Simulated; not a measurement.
# The g tensor of Cs4FeO3, calculated

Aim: the g tensor that the resonance of Cs4FeO3 should show and the anisotropy of its spins, with the hyperfine coupling at the magnetic ion.

Method: DFT, PBE+U, plane-wave PAW, PAW set soft_2, collinear spin, scalar-relativistic.

## 1. Starting point

The cell holds 16 atoms: 8 Cs, 2 Fe and 6 O. Cell: a = 7.060 Å, b = 7.119 Å, c = 9.998 Å, α = 80.7°, β = 71.5°, γ = 64.2°.

Coordinates:

```cif
data_structure
_symmetry_space_group_name_H-M 'P-1'
_symmetry_Int_Tables_number 2
_cell_length_a 7.0605
_cell_length_b 7.1190
_cell_length_c 9.9983
_cell_angle_alpha 80.720
_cell_angle_beta 71.492
_cell_angle_gamma 64.220
_cell_volume 428.97
loop_
_atom_site_label
_atom_site_type_symbol
_atom_site_symmetry_multiplicity
_atom_site_Wyckoff_symbol
_atom_site_fract_x
_atom_site_fract_y
_atom_site_fract_z
_atom_site_occupancy
Cs1 Cs 2 i 0.43916 0.21214 0.62167 1
Cs2 Cs 2 i 0.26971 0.64885 0.14743 1
Cs3 Cs 2 i 0.20569 0.20328 0.01025 1
Cs4 Cs 2 i 0.02173 0.25362 0.40418 1
Fe1 Fe 2 i 0.68553 0.20531 0.23611 1
O1 O 2 i 0.73523 0.44448 0.17430 1
O2 O 2 i 0.45250 0.17844 0.20388 1
O3 O 2 i 0.13318 0.01467 0.66969 1
```

The structure is a relaxed one from the Materials Project, so its cell can be off by a few per cent.

The 2 Fe moments of the cell that is run start parallel. In a paramagnet exchange averages the ions' tensors into one line, which the cell's tensor stands for; it tells nothing where the spins pair up instead.

## 2. Ground state and spin-orbit pass

One collinear run gives the spin density, also at the nuclei; a second pass then couples the two spin channels by spin-orbit coupling for several directions of the moment, which gives orbital moments and direction energies. U = 4 eV on Fe is meant to offset the tendency of semilocal functionals to spread the spin.

The input, input.yaml:

```yaml
crystal:
  lattice:
    - [7.0604966496, 0.0, 0.0]
    - [3.0961843617, 6.4104411566, 0.0]
    - [3.1738933705, 0.2575511993, 9.4776844108]
  atoms:
    - { symbol: Cs, position: [0.43915948, 0.21213531, 0.62167009] }
    - { symbol: Cs, position: [0.56084052, 0.78786469, 0.37832991] }
    - { symbol: Cs, position: [0.26970636, 0.64884719, 0.14743326] }
    - { symbol: Cs, position: [0.73029364, 0.35115281, 0.85256674] }
    - { symbol: Cs, position: [0.20569032, 0.2032839, 0.01025058] }
    - { symbol: Cs, position: [0.79430968, 0.7967161, 0.98974942] }
    - { symbol: Cs, position: [0.02172586, 0.25361697, 0.40417616] }
    - { symbol: Cs, position: [0.97827414, 0.74638303, 0.59582384] }
    - { symbol: Fe, position: [0.68553314, 0.20530796, 0.23611263], spin: 4.0 }
    - { symbol: Fe, position: [0.31446686, 0.79469204, 0.76388737], spin: 4.0 }
    - { symbol: O, position: [0.73523258, 0.44448309, 0.17429512] }
    - { symbol: O, position: [0.26476742, 0.55551691, 0.82570488] }
    - { symbol: O, position: [0.45250492, 0.17843976, 0.20387915] }
    - { symbol: O, position: [0.54749508, 0.82156024, 0.79612085] }
    - { symbol: O, position: [0.1331791, 0.01467395, 0.66969087] }
    - { symbol: O, position: [0.8668209, 0.98532605, 0.33030913] }
magnetization:
  spin_polarized: true
kpoints:
  mp_grid: { grid: [3, 3, 2] }
scf:
  lower_state_search: "off"
  occupations: { method: fermi_dirac, width: 0.01 }
hamiltonian:
  xc: pbe
  hubbard: [{ species: Fe, l: d, u_eff: 4 }]
output:
  efg:
    contact_densities: true
    quadrupole_moments_barn: { Cs: -0.00343, O: -0.02558 }
  forces: true
  eigenstates:
    nscf_kmesh: { grid: [3, 3, 2] }
    top_band: c185
    magnetocrystalline_anisotropy:
      directions: [[1, 0, 0], [0, 1, 0], [0, 0, 1], [1, 1, 0], [1, 0, 1], [0, 1, 1]]
# [... lines on directions and stored grids left out ...]
```

The run is started by

```console
dft run input.yaml --threads 4 --pin off --max-ram 8192MiB --backend cpu --events-out ev --progress --plain --runs-dir out
```

Numbers of over 12 decimals in the logs are rounded to 6 here.

The program printed:

```text
[...]
Cs: output.efg is read without spin–orbit coupling, which moves field gradients at and beside such atoms by some per cent and up to a factor of two; PAW files take it under magnetization.noncollinear and magnetization.spin_orbit
Engine: dft, aarch64-unknown-linux-gnu
Pseudopotentials: kind: paw
Pseudopotential: Cs, paw, valence charge 9, recommended cutoff 420 eV (normal), Cs.paw
Pseudopotential: Fe, paw, valence charge 16, recommended cutoff 420 eV (normal), Fe.paw
Pseudopotential: O, paw, valence charge 6, recommended cutoff 420 eV (normal), O.paw
Functional definition: PBE
  parameter kappa = 0.804
  parameter beta = 0.066725
  exchange = pbe_x(kappa = kappa, mu = beta*pi^2/3)
  correlation = pbe_c(beta = beta)
Crystal: 16 atoms, lattice volume = 428.969 Å³
Basis set: ecut = 420 eV, 8399 PW (Γ), exchange–correlation on 96×96×144 points (8 copies of the dense FFT grid, shifted against one another)
Bands: 90, of which v1, the nominal top of the filled ones, is band 70 counted from 1 (69 counted from 0)
Symmetry: 2 space group operations
Space group: P-1 (ITA 2), of the structure as read, at distance tolerance 7.5e-5 Å
Magnetic group: BNS 2.4 (UNI 4), of the structure as read, at distance tolerance 7.5e-5 Å
k-points: 10 of 18
Non-local potential: Cs, projectors of the file, l = 0: 3, l = 1: 2, l = 2: 2, l = 3: 2
Non-local potential: Fe, projectors of the file, l = 0: 3, l = 1: 2, l = 2: 3, l = 3: 1
Non-local potential: O, projectors of the file, l = 0: 2, l = 1: 2, l = 2: 1
PAW form: soft (Blöchl's): semilocal exchange-correlation on the pseudo side does not see the compensation charge
PAW one-centre angular grid: Cs, 194 points (default); XC on 64 Gauss nodes
PAW one-centre angular grid: Fe, 590 points (default); XC on 64 Gauss nodes
PAW one-centre angular grid: O, 110 points (default); XC on 64 Gauss nodes
Initial density: superposition of atomic densities (chi_scale 0.1, normalization cell, long waves kept (reshape's long-wave potential 0.14 eV rms))
Starting moments: Σ|m| = 8 μB on 2 of 16 sites
Initial wavefunctions: pseudopotential atomic-orbital guess
Functional: x = pbe(κ = 0.804, μ = 0.219515), c = pbe(β = 0.066725)
SCF iter   1: F=—  HF=-57739.477809 eV  |F-HF|=—  |Δ(HF+E_count)|=         —  Δρ=5.69e-2 (↑5.10e-2 ↓5.69e-2)  dr2=7.29e1  dr2_m=5.18e-1  M=8.239 μB ∫|m|=9.692 μB  β_m=0.30  ethr=3.10e-3  ⟨swp⟩=8.8  Hψ=8445  notcnv=0  defer=16
preconditioner: auto → Resta (q_TF=auto, 2.264 Å⁻¹)  ε∞=4.6  [insulator: Δε(μ)=0.024 eV  Ē_g=9.819 eV  σ=0.010 eV  W_gap=0.52  n_scr=88 (ndim 8)  ℏωp=18.6 eV  f_vac=0.000  D(μ)=3.42/eV (n_scr^D=16)  ε∞_Penn≈4.6]
spin=Collinear: Resta preconditioning applied to the charge; magnetization (m = ρ↑ − ρ↓) channel mixes plain (no charge-response kernel on spin).
SCF iter   2: F=—  HF=-57730.652790 eV  |F-HF|=—  |Δ(HF+E_count)|=    8.83e0  Δρ=1.84e-2 (↑1.84e-2 ↓1.84e-2)  dr2=2.63e0  dr2_m=4.28e-1  M=8.111 μB ∫|m|=8.810 μB  β_m=0.30  ethr=3.10e-3  ⟨swp⟩=4.7  Hψ=4178  notcnv=0  defer=229
SCF iter   3: F=—  HF=-57730.878127 eV  |F-HF|=—  |Δ(HF+E_count)|=   2.25e-1  Δρ=1.17e-2 (↑8.74e-3 ↓1.17e-2)  dr2=1.04e0  dr2_m=2.06e-1  M=8.030 μB ∫|m|=8.873 μB  β_m=0.30  ethr=1.88e-3  ⟨swp⟩=3.5  Hψ=3793  notcnv=0  defer=241
Mixer restart at iter 3: flushing history
spin-set hold released at iteration 3 (the charge has settled, or the pull on large starting moments outlasts its swing): the magnetisation degrees of freedom join the quasi-Newton model from the next iteration; the mixer history was flushed
SCF iter   4: F=—  HF=-57731.238068 eV  |F-HF|=—  |Δ(HF+E_count)|=   3.60e-1  Δρ=1.10e-2 (↑5.95e-3 ↓1.10e-2)  dr2=5.88e-1  dr2_m=1.44e-1  M=8.000 μB ∫|m|=8.724 μB  β_m=0.65  ethr=7.40e-4  ⟨swp⟩=2.4  Hψ=2181  notcnv=0  defer=241
SCF iter   5: F=—  HF=-57732.038739 eV  |F-HF|=—  |Δ(HF+E_count)|=   8.01e-1  Δρ=6.56e-3 (↑6.56e-3 ↓5.33e-3)  dr2=4.61e-1  dr2_m=2.24e-2  M=8.000 μB ∫|m|=8.562 μB  β_m=0.65  ethr=4.20e-4  ⟨swp⟩=4.5  Hψ=3810  notcnv=0  defer=246
SCF iter   6: F=—  HF=-57732.101753 eV  |F-HF|=—  |Δ(HF+E_count)|=   6.30e-2  Δρ=5.49e-3 (↑1.89e-3 ↓5.49e-3)  dr2=2.08e-1  dr2_m=1.52e-2  M=8.000 μB ∫|m|=8.398 μB  β_m=0.63  ethr=3.29e-4  ⟨swp⟩=4.0  Hψ=3824  notcnv=0  defer=245
SCF iter   7: F=—  HF=-57732.085251 eV  |F-HF|=—  |Δ(HF+E_count)|=   1.65e-2  Δρ=2.19e-3 (↑7.92e-4 ↓2.19e-3)  dr2=2.83e-2  dr2_m=4.61e-3  M=8.000 μB ∫|m|=8.386 μB  β_m=0.81  ethr=1.49e-4  ⟨swp⟩=3.1  Hψ=2512  notcnv=0  defer=247
SCF iter   8: F=—  HF=-57732.090830 eV  |F-HF|=—  |Δ(HF+E_count)|=   5.58e-3  Δρ=9.08e-4 (↑4.85e-4 ↓9.08e-4)  dr2=8.15e-3  dr2_m=5.69e-4  M=8.000 μB ∫|m|=8.358 μB  β_m=0.65  ethr=2.02e-5  ⟨swp⟩=3.9  Hψ=2930  notcnv=0  defer=246
SCF iter   9: F=—  HF=-57732.091040 eV  |F-HF|=—  |Δ(HF+E_count)|=   2.11e-4  Δρ=1.75e-4 (↑1.09e-4 ↓1.75e-4)  dr2=3.21e-4  dr2_m=5.23e-5  M=8.000 μB ∫|m|=8.345 μB  β_m=0.83  ethr=5.82e-6  ⟨swp⟩=3.7  Hψ=2564  notcnv=0  defer=246
SCF iter  10: F=—  HF=-57732.091306 eV  |F-HF|=—  |Δ(HF+E_count)|=   2.66e-4  Δρ=6.27e-5 (↑6.12e-5 ↓6.27e-5)  dr2=6.82e-5  dr2_m=7.64e-7  M=8.000 μB ∫|m|=8.340 μB  β_m=0.81  ethr=2.29e-7  ⟨swp⟩=2.0  Hψ=2878  notcnv=0  defer=246
SCF iter  11: F=—  HF=-57732.091620 eV  |F-HF|=—  |Δ(HF+E_count)|=   3.14e-4  Δρ=4.95e-5 (↑4.90e-5 ↓4.95e-5)  dr2=3.94e-5  dr2_m=4.80e-7  M=8.000 μB ∫|m|=8.340 μB  β_m=0.72  ethr=4.87e-8  ⟨swp⟩=2.0  Hψ=2857  notcnv=0  defer=246
SCF iter  12: F=—  HF=-57732.091621 eV  |F-HF|=—  |Δ(HF+E_count)|=   1.16e-6  Δρ=1.30e-5 (↑1.30e-5 ↓1.19e-5)  dr2=2.02e-6  dr2_m=2.24e-7  M=8.000 μB ∫|m|=8.340 μB  β_m=0.85  ethr=2.81e-8  ⟨swp⟩=2.0  Hψ=2252  notcnv=0  defer=246
SCF iter  13: F=—  HF=-57732.091623 eV  |F-HF|=—  |Δ(HF+E_count)|=   2.24e-6  Δρ=9.09e-6 (↑4.80e-6 ↓9.09e-6)  dr2=7.27e-7  dr2_m=4.04e-8  M=8.000 μB ∫|m|=8.340 μB  β_m=0.93  ethr=1.44e-9  ⟨swp⟩=2.5  Hψ=2770  notcnv=0  defer=246
SCF iter  14: F=—  HF=-57732.091624 eV  |F-HF|=—  |Δ(HF+E_count)|=   5.96e-7  Δρ=4.58e-6 (↑2.55e-6 ↓4.58e-6)  dr2=1.24e-7  dr2_m=1.51e-8  M=8.000 μB ∫|m|=8.340 μB  β_m=0.96  ethr=5.19e-10  ⟨swp⟩=2.5  Hψ=2891  notcnv=0  defer=246
SCF iter  15: F=—  HF=-57732.091624 eV  |F-HF|=—  |Δ(HF+E_count)|=   2.47e-7  Δρ=4.82e-6 (↑3.99e-6 ↓4.82e-6)  dr2=2.71e-7  dr2_m=7.46e-9  M=8.000 μB ∫|m|=8.340 μB  β_m=0.89  ethr=7.14e-11  ⟨swp⟩=19.0  Hψ=14518  notcnv=0
SCF iter  16: F=—  HF=-57732.091624 eV  |F-HF|=—  |Δ(HF+E_count)|=   7.15e-8  Δρ=5.02e-6 (↑4.01e-6 ↓5.02e-6)  dr2=2.91e-7  dr2_m=5.66e-9  M=8.000 μB ∫|m|=8.340 μB  β_m=0.74  ethr=8.89e-11  ⟨swp⟩=2.2  Hψ=2859  notcnv=0
SCF iter  17: F=—  HF=-57732.091624 eV  |F-HF|=—  |Δ(HF+E_count)|=   5.88e-8  Δρ=2.99e-6 (↑2.95e-6 ↓2.99e-6)  dr2=1.28e-7  dr2_m=2.14e-9  M=8.000 μB ∫|m|=8.340 μB  β_m=0.61  ethr=8.89e-11  ⟨swp⟩=2.0  Hψ=2734  notcnv=0
SCF iter  18: F=-57732.091624 eV  HF=-57732.091624 eV  |F-HF|=4.87e-9  |Δ(HF+E_count)|=   2.17e-8  Δρ=9.86e-7 (↑5.37e-7 ↓9.86e-7)  dr2=6.73e-9  dr2_m=1.15e-9  M=8.000 μB ∫|m|=8.340 μB  ethr=7.14e-11  ⟨swp⟩=8.3  Hψ=10021  notcnv=0
SCF 1 converged in 18 iterations: F = -57732.091624 eV  dr2 = 6.73e-9
  greatest PAW one-centre occupation: 1.003 electrons in one spin orbital (limit 2), on the Fe atom at site 9 (counted from 0), in its partial waves of l = 1
NSCF: frozen V_eff on 10 k-points
Magnetocrystalline anisotropy: 0 of 10 k-points coupled
Magnetocrystalline anisotropy: 10 of 10 k-points coupled
SCF converged after 18 iterations
Magnetization: 8.0000 μB (74.0000 up, 66.0000 down)
Absolute magnetization: 8.3404 μB (∫|ρ↑−ρ↓|, with the PAW one-centre terms)
Spin contamination: 0.0795 ħ² per cell (⟨S²⟩ above its minimum at these occupations)
Per-site moments (μB) at R_I (Å): [(-7.991487969312265e-5, 1.212441), (-7.991487969309682e-5, 1.212441), (0.00172468, 1.255726), (0.00172468, 1.255726), (0.00414467, 1.208235), (0.00414467, 1.208235), (0.00626632, 1.179375), (0.00626632, 1.179375), (3.100486, 0.765840), (3.100486, 0.765840), (0.098930, 0.765840), (0.098930, 0.765840), (0.097243, 0.769256), (0.097243, 0.769256), (0.095136, 0.774351), (0.095136, 0.774351)]
Free energy (F): -57732.091624 eV
Harris-Foulkes:  -57732.091624 eV  (|F-HF|=4.87e-9)
Internal energy: -57732.091624 eV  (E = F + TS)
E sigma→0 (E₀):  -57732.091624 eV
Fermi energy:    8.020291 eV
[...]
--- Forces (eV/Å), atoms counted from 1 ---
  atom   1  Cs    -0.03392861    -0.01117216     0.00755926
  atom   2  Cs     0.03392861     0.01117216    -0.00755926
  atom   3  Cs     0.00162963    -0.00852537     0.01804773
  atom   4  Cs    -0.00162963     0.00852537    -0.01804773
  atom   5  Cs     0.00350078     0.01490962     0.00935628
  atom   6  Cs    -0.00350078    -0.01490962    -0.00935628
  atom   7  Cs    -0.01116859    -0.03111781    -0.01940973
  atom   8  Cs     0.01116859     0.03111781     0.01940973
  atom   9  Fe     0.03695936    -0.08130252     0.01190715
  atom  10  Fe    -0.03695936     0.08130252    -0.01190715
  atom  11  O      0.37470752     0.70219394    -0.24060061
  atom  12  O     -0.37470752    -0.70219394     0.24060061
  atom  13  O     -0.81153104    -0.06480727    -0.10294875
  atom  14  O      0.81153104     0.06480727     0.10294875
  atom  15  O     -0.36307386     0.56100704    -0.38630168
  atom  16  O      0.36307386    -0.56100704     0.38630168
  max |Σ_I F_I| component: 0.00e0 eV/Å
--- PAW observables at the nuclei: V_zz in 10²¹ V/m², potentials from the cell's mean, atoms counted from 1 ---
[...]
atom   7  Cs V_zz =   +12.436556   η = 0.5354   by run symmetry: allowed   C_q = -1.0315 MHz
            electrostatic potential = -9375.443205 V   contact ρ = 1900613.126829 e/Å³   contact ρ_s (e/Å³): all electrons +0.718062, valence +0.698510
  atom   8  Cs V_zz =   +12.436556   η = 0.5354   by run symmetry: allowed   C_q = -1.0315 MHz
            electrostatic potential = -9375.443205 V   contact ρ = 1900613.126829 e/Å³   contact ρ_s (e/Å³): all electrons +0.718062, valence +0.698510
  atom   9  Fe V_zz =    +4.646251   η = 0.2492   by run symmetry: allowed
            electrostatic potential = -3204.620358 V   contact ρ = 100574.872260 e/Å³   contact ρ_s (e/Å³): all electrons -3.448569, valence +4.852292
  atom  10  Fe V_zz =    +4.646251   η = 0.2492   by run symmetry: allowed
            electrostatic potential = -3204.620358 V   contact ρ = 100574.872260 e/Å³   contact ρ_s (e/Å³): all electrons -3.448569, valence +4.852292
[...]
atom  15  O  V_zz =    -2.006499   η = 0.8215   by run symmetry: allowed   C_q = +1.2411 MHz
            electrostatic potential = -625.015505 V   contact ρ = 2158.366336 e/Å³   contact ρ_s (e/Å³): all electrons +0.270251, valence +0.426204
  atom  16  O  V_zz =    -2.006499   η = 0.8215   by run symmetry: allowed   C_q = +1.2411 MHz
            electrostatic potential = -625.015505 V   contact ρ = 2158.366336 e/Å³   contact ρ_s (e/Å³): all electrons +0.270251, valence +0.426204
--- Band table (eV; the first three rows and the last of 20) ---
[...]
Occupation matrices written to <dir>
```

Elapsed: 15 min, on 4 threads of Arm Neoverse N1, shared host; peak memory 3 GiB; 24 min of CPU time.

The cell carries 8.00 μB, S = 2 on each ion. Fe (atom 10) has 3 O at 1.86 to 1.88 Å round it and 3.10 μB in its sphere.

From the anisotropy table, summed over the spheres:

```csv
direction,energy (meV),orbital moment (μB),on atom 9 (μB)
[1 0 0],0.0000,0.1433,0.0711
[0 1 0],0.4778,0.1237,0.0611
[0 0 1],1.9032,0.0541,0.0249
[1 1 0],0.0274,0.1444,0.0717
[1 0 1],0.5391,0.1180,0.0580
[0 1 1],2.1488,0.0428,0.0188
```

With g(n) = 2.0023 + L(n)/S, L and S summed over the cell's ions (S = 4), fitted to a symmetric tensor, the principal values are:

```
     g  axis x  axis y  axis z
2.0090   -0.19    0.44    0.88
2.0388   -0.55    0.69   -0.46
2.0394    0.81    0.57   -0.11
```

The direction energies per ion, fitted to a tensor and divided by S(S − 1/2), give D = +3.38 cm⁻¹ (+101 GHz), E = +0.0561 cm⁻¹ (+1.68 GHz).

Contact couplings, A_iso = (4μ₀/3h) μB g_N μN ρ_s(0)/2S, with the ion's S:

```csv
atom,nucleus,atoms with this value,A_iso (MHz)
9,⁵⁷Fe,2,-18.5
7,¹³³Cs,2,15.7
15,¹⁷O,2,-6.1
13,¹⁷O,2,-5.7
11,¹⁷O,2,-5.2
5,¹³³Cs,2,4.6
1,¹³³Cs,2,1.1
3,¹³³Cs,2,-0.3
```

The ion's own value rests on core polarisation and comes out too small in this program at this level.

## 3. Levels and settings side by side

No level is known beforehand to be right for these quantities, so the functional, U and numerical settings are varied. All functionals run on PAW datasets made for PBE.

Times are on 4 threads of Arm Neoverse N1, shared host.

```csv
run,mesh,time,moment (μB),g₁,g₂,g₃,D (MHz),A_iso ⁵⁷Fe (MHz),A_iso ¹³³Cs (MHz)
PBE+U Fe 4 eV,3×3×2,15 min,4.00,2.0090,2.0388,2.0394,1.0e5,-18.5,15.7
PBE,3×3×2,16 min,4.00,2.0101,2.0270,2.0276,67732,-18.2,17.9
LDA,3×3×2,6.5 min,4.00,2.0106,2.0337,2.0346,85097,-18.5,19.7
PBE+U Fe 5.5 eV,3×3×2,15 min,4.00,2.0080,2.0427,2.0433,1.1e5,-18.0,14.9
"PBE+U Fe 4 eV, 50 % more empty bands",3×3×2,7.4 min,4.00,2.0087,2.0386,2.0392,1.0e5,-18.5,15.7
```

## 4. A poor choice and what it does

One setting is now spoilt on purpose, to see whether the program objects and how far the results move.

input.yaml: that of step 2 with these lines changed.

```diff
@@ -42,2 +42,3 @@
       directions: [[1, 0, 0], [0, 1, 0], [0, 0, 1], [1, 1, 0], [1, 0, 1], [0, 1, 1]]
-# [... lines on directions and stored grids left out ...]
+basis:
+  ecutwfc: 200
```

The program printed:

```text
Warning: basis.ecutwfc = 200 eV is below the records' recommended 420 eV, and the density's cutoff is lower with it unless basis.ecutrho_ratio is high enough to keep the records' density cutoff: compare with a run at a higher cutoff
[...]
Crystal: 16 atoms, lattice volume = 428.969 Å³
Basis set: ecut = 200 eV, 2759 PW (Γ), exchange–correlation on 72×72×96 points (8 copies of the dense FFT grid, shifted against one another)
Bands: 90, of which v1, the nominal top of the filled ones, is band 70 counted from 1 (69 counted from 0)
[... 1 set-up line as in the run before ...]
[...]
k-points: 10 of 18
[...]
Starting moments: Σ|m| = 8 μB on 2 of 16 sites
[...]
atom   4  Cs     0.00267987     0.00860314    -0.02593307
  atom   5  Cs     0.02993589     0.00354842    -0.01701728
  atom   6  Cs    -0.02993589    -0.00354842     0.01701728
  atom   7  Cs    -0.01475433    -0.02699067    -0.02822164
  atom   8  Cs     0.01475433     0.02699067     0.02822164
[...]
atom  13  O     -2.86532740    -0.27213472    -0.45465745
  atom  14  O      2.86532740     0.27213472     0.45465745
  atom  15  O     -1.30817563     2.02551479    -1.29480050
  atom  16  O      1.30817563    -2.02551479     1.29480050
  max |Σ_I F_I| component: 0.00e0 eV/Å
[...]
atom   8  Cs V_zz =   +12.504683   η = 0.5392   by run symmetry: allowed   C_q = -1.0371 MHz
[...]
atom   9  Fe V_zz =    +1.266347   η = 0.5739   by run symmetry: allowed
[...]
atom  10  Fe V_zz =    +1.266347   η = 0.5739   by run symmetry: allowed
[...]
--- Band table (eV; the first three rows and the last of 20) ---
[...]
Occupation matrices written to <dir>
[key lines of the parts left out:]
SCF converged after 17 iterations
Magnetization: 8.0000 μB (74.0000 up, 66.0000 down)
Free energy (F): -57662.722552 eV
Fermi energy:    7.979951 eV
```

It took 4.3 min on 4 threads; peak memory 1.4 GiB; 17 min of CPU time.

The run ends with a warning (cutoff below recommended, gradients without spin orbit), and it is unsound (the cutoff lies far under what the files want): g averages 2.0312 against 2.0291 and A_iso on Fe (atom 10) is -20.3 MHz against -18.5. The fix: keep the cutoff that the datasets recommend.

## 5. Summary of results

* spin: S = 2 on Fe, 3 O at 1.86 to 1.88 Å
* g: 2.0090, 2.0388, 2.0394
* D: +3.38 cm⁻¹ (+101 GHz)
* E: +0.0561 cm⁻¹ (+1.68 GHz)
* A_iso on Fe, atom 9: -18.5 MHz (⁵⁷Fe)
* A_iso on Cs, atom 7: 15.7 MHz (¹³³Cs)
* A_iso on O, atom 15: -6.1 MHz (¹⁷O)
* A_iso on O, atom 13: -5.7 MHz (¹⁷O)

What this shows: As a paramagnet of local spins, Cs4FeO3 has S = 2 on each ion and g = 2.0090, 2.0388, 2.0394, with D = +3.38 cm⁻¹ (+101 GHz) (PBE+U Fe 4 eV); the run puts the contact coupling on Fe at -18 MHz. The shift is positive: in a shell more than half full the orbital moment adds to the spin. D > 0: the spin prefers the plane across the main axis. The mean g shift is +0.019 at U = 0 eV, +0.027 at U = 4 eV and +0.029 at U = 5.5 eV. The run with 50 % more empty bands moves g by 0.0003. Over the levels the principal g values move by up to 0.0157. Over the levels whose D holds up it spans +2.26 cm⁻¹ (+67.7 GHz) to +3.79 cm⁻¹ (+114 GHz). Forces of up to 0.8 eV/Å remain on the given positions, so the site's shape, and with it g and the couplings, may be off. Orbital moments are counted in the atomic spheres alone. The contact coupling of a d ion comes from core polarisation, which the runs underestimate, at times by more than half, by the functional and perhaps by the program's treatment of the core; the orbital part of the hyperfine coupling isn't included. Contact couplings are scalar-relativistic, without spin-orbit terms, which matters on the heavy nuclei. The parallel pattern is a device, not a claim about the crystal's order. In it the couplings also hold the fields sent by neighbouring ions, which cancel in part in other patterns, so they aren't those of a dilute ion. In a concentrated magnet the direction energies also hold anisotropic exchange.

[Logs are printed without paths, hosts, clocks, repeated set-up lines and the standing remarks that a program may print on its own settings, such as how far it seeks lower states.]

[Hosts, paths, dates, database ids (printed as entryN), source tags and the programs' standing remarks are cut or masked in the printed files.]

[A later check with an all-electron program, on Mn²⁺ in one crystal, gave about the same coupling, so for Mn the shortfall against experiment is probably not the program's treatment of the core; other ions were not checked so.]
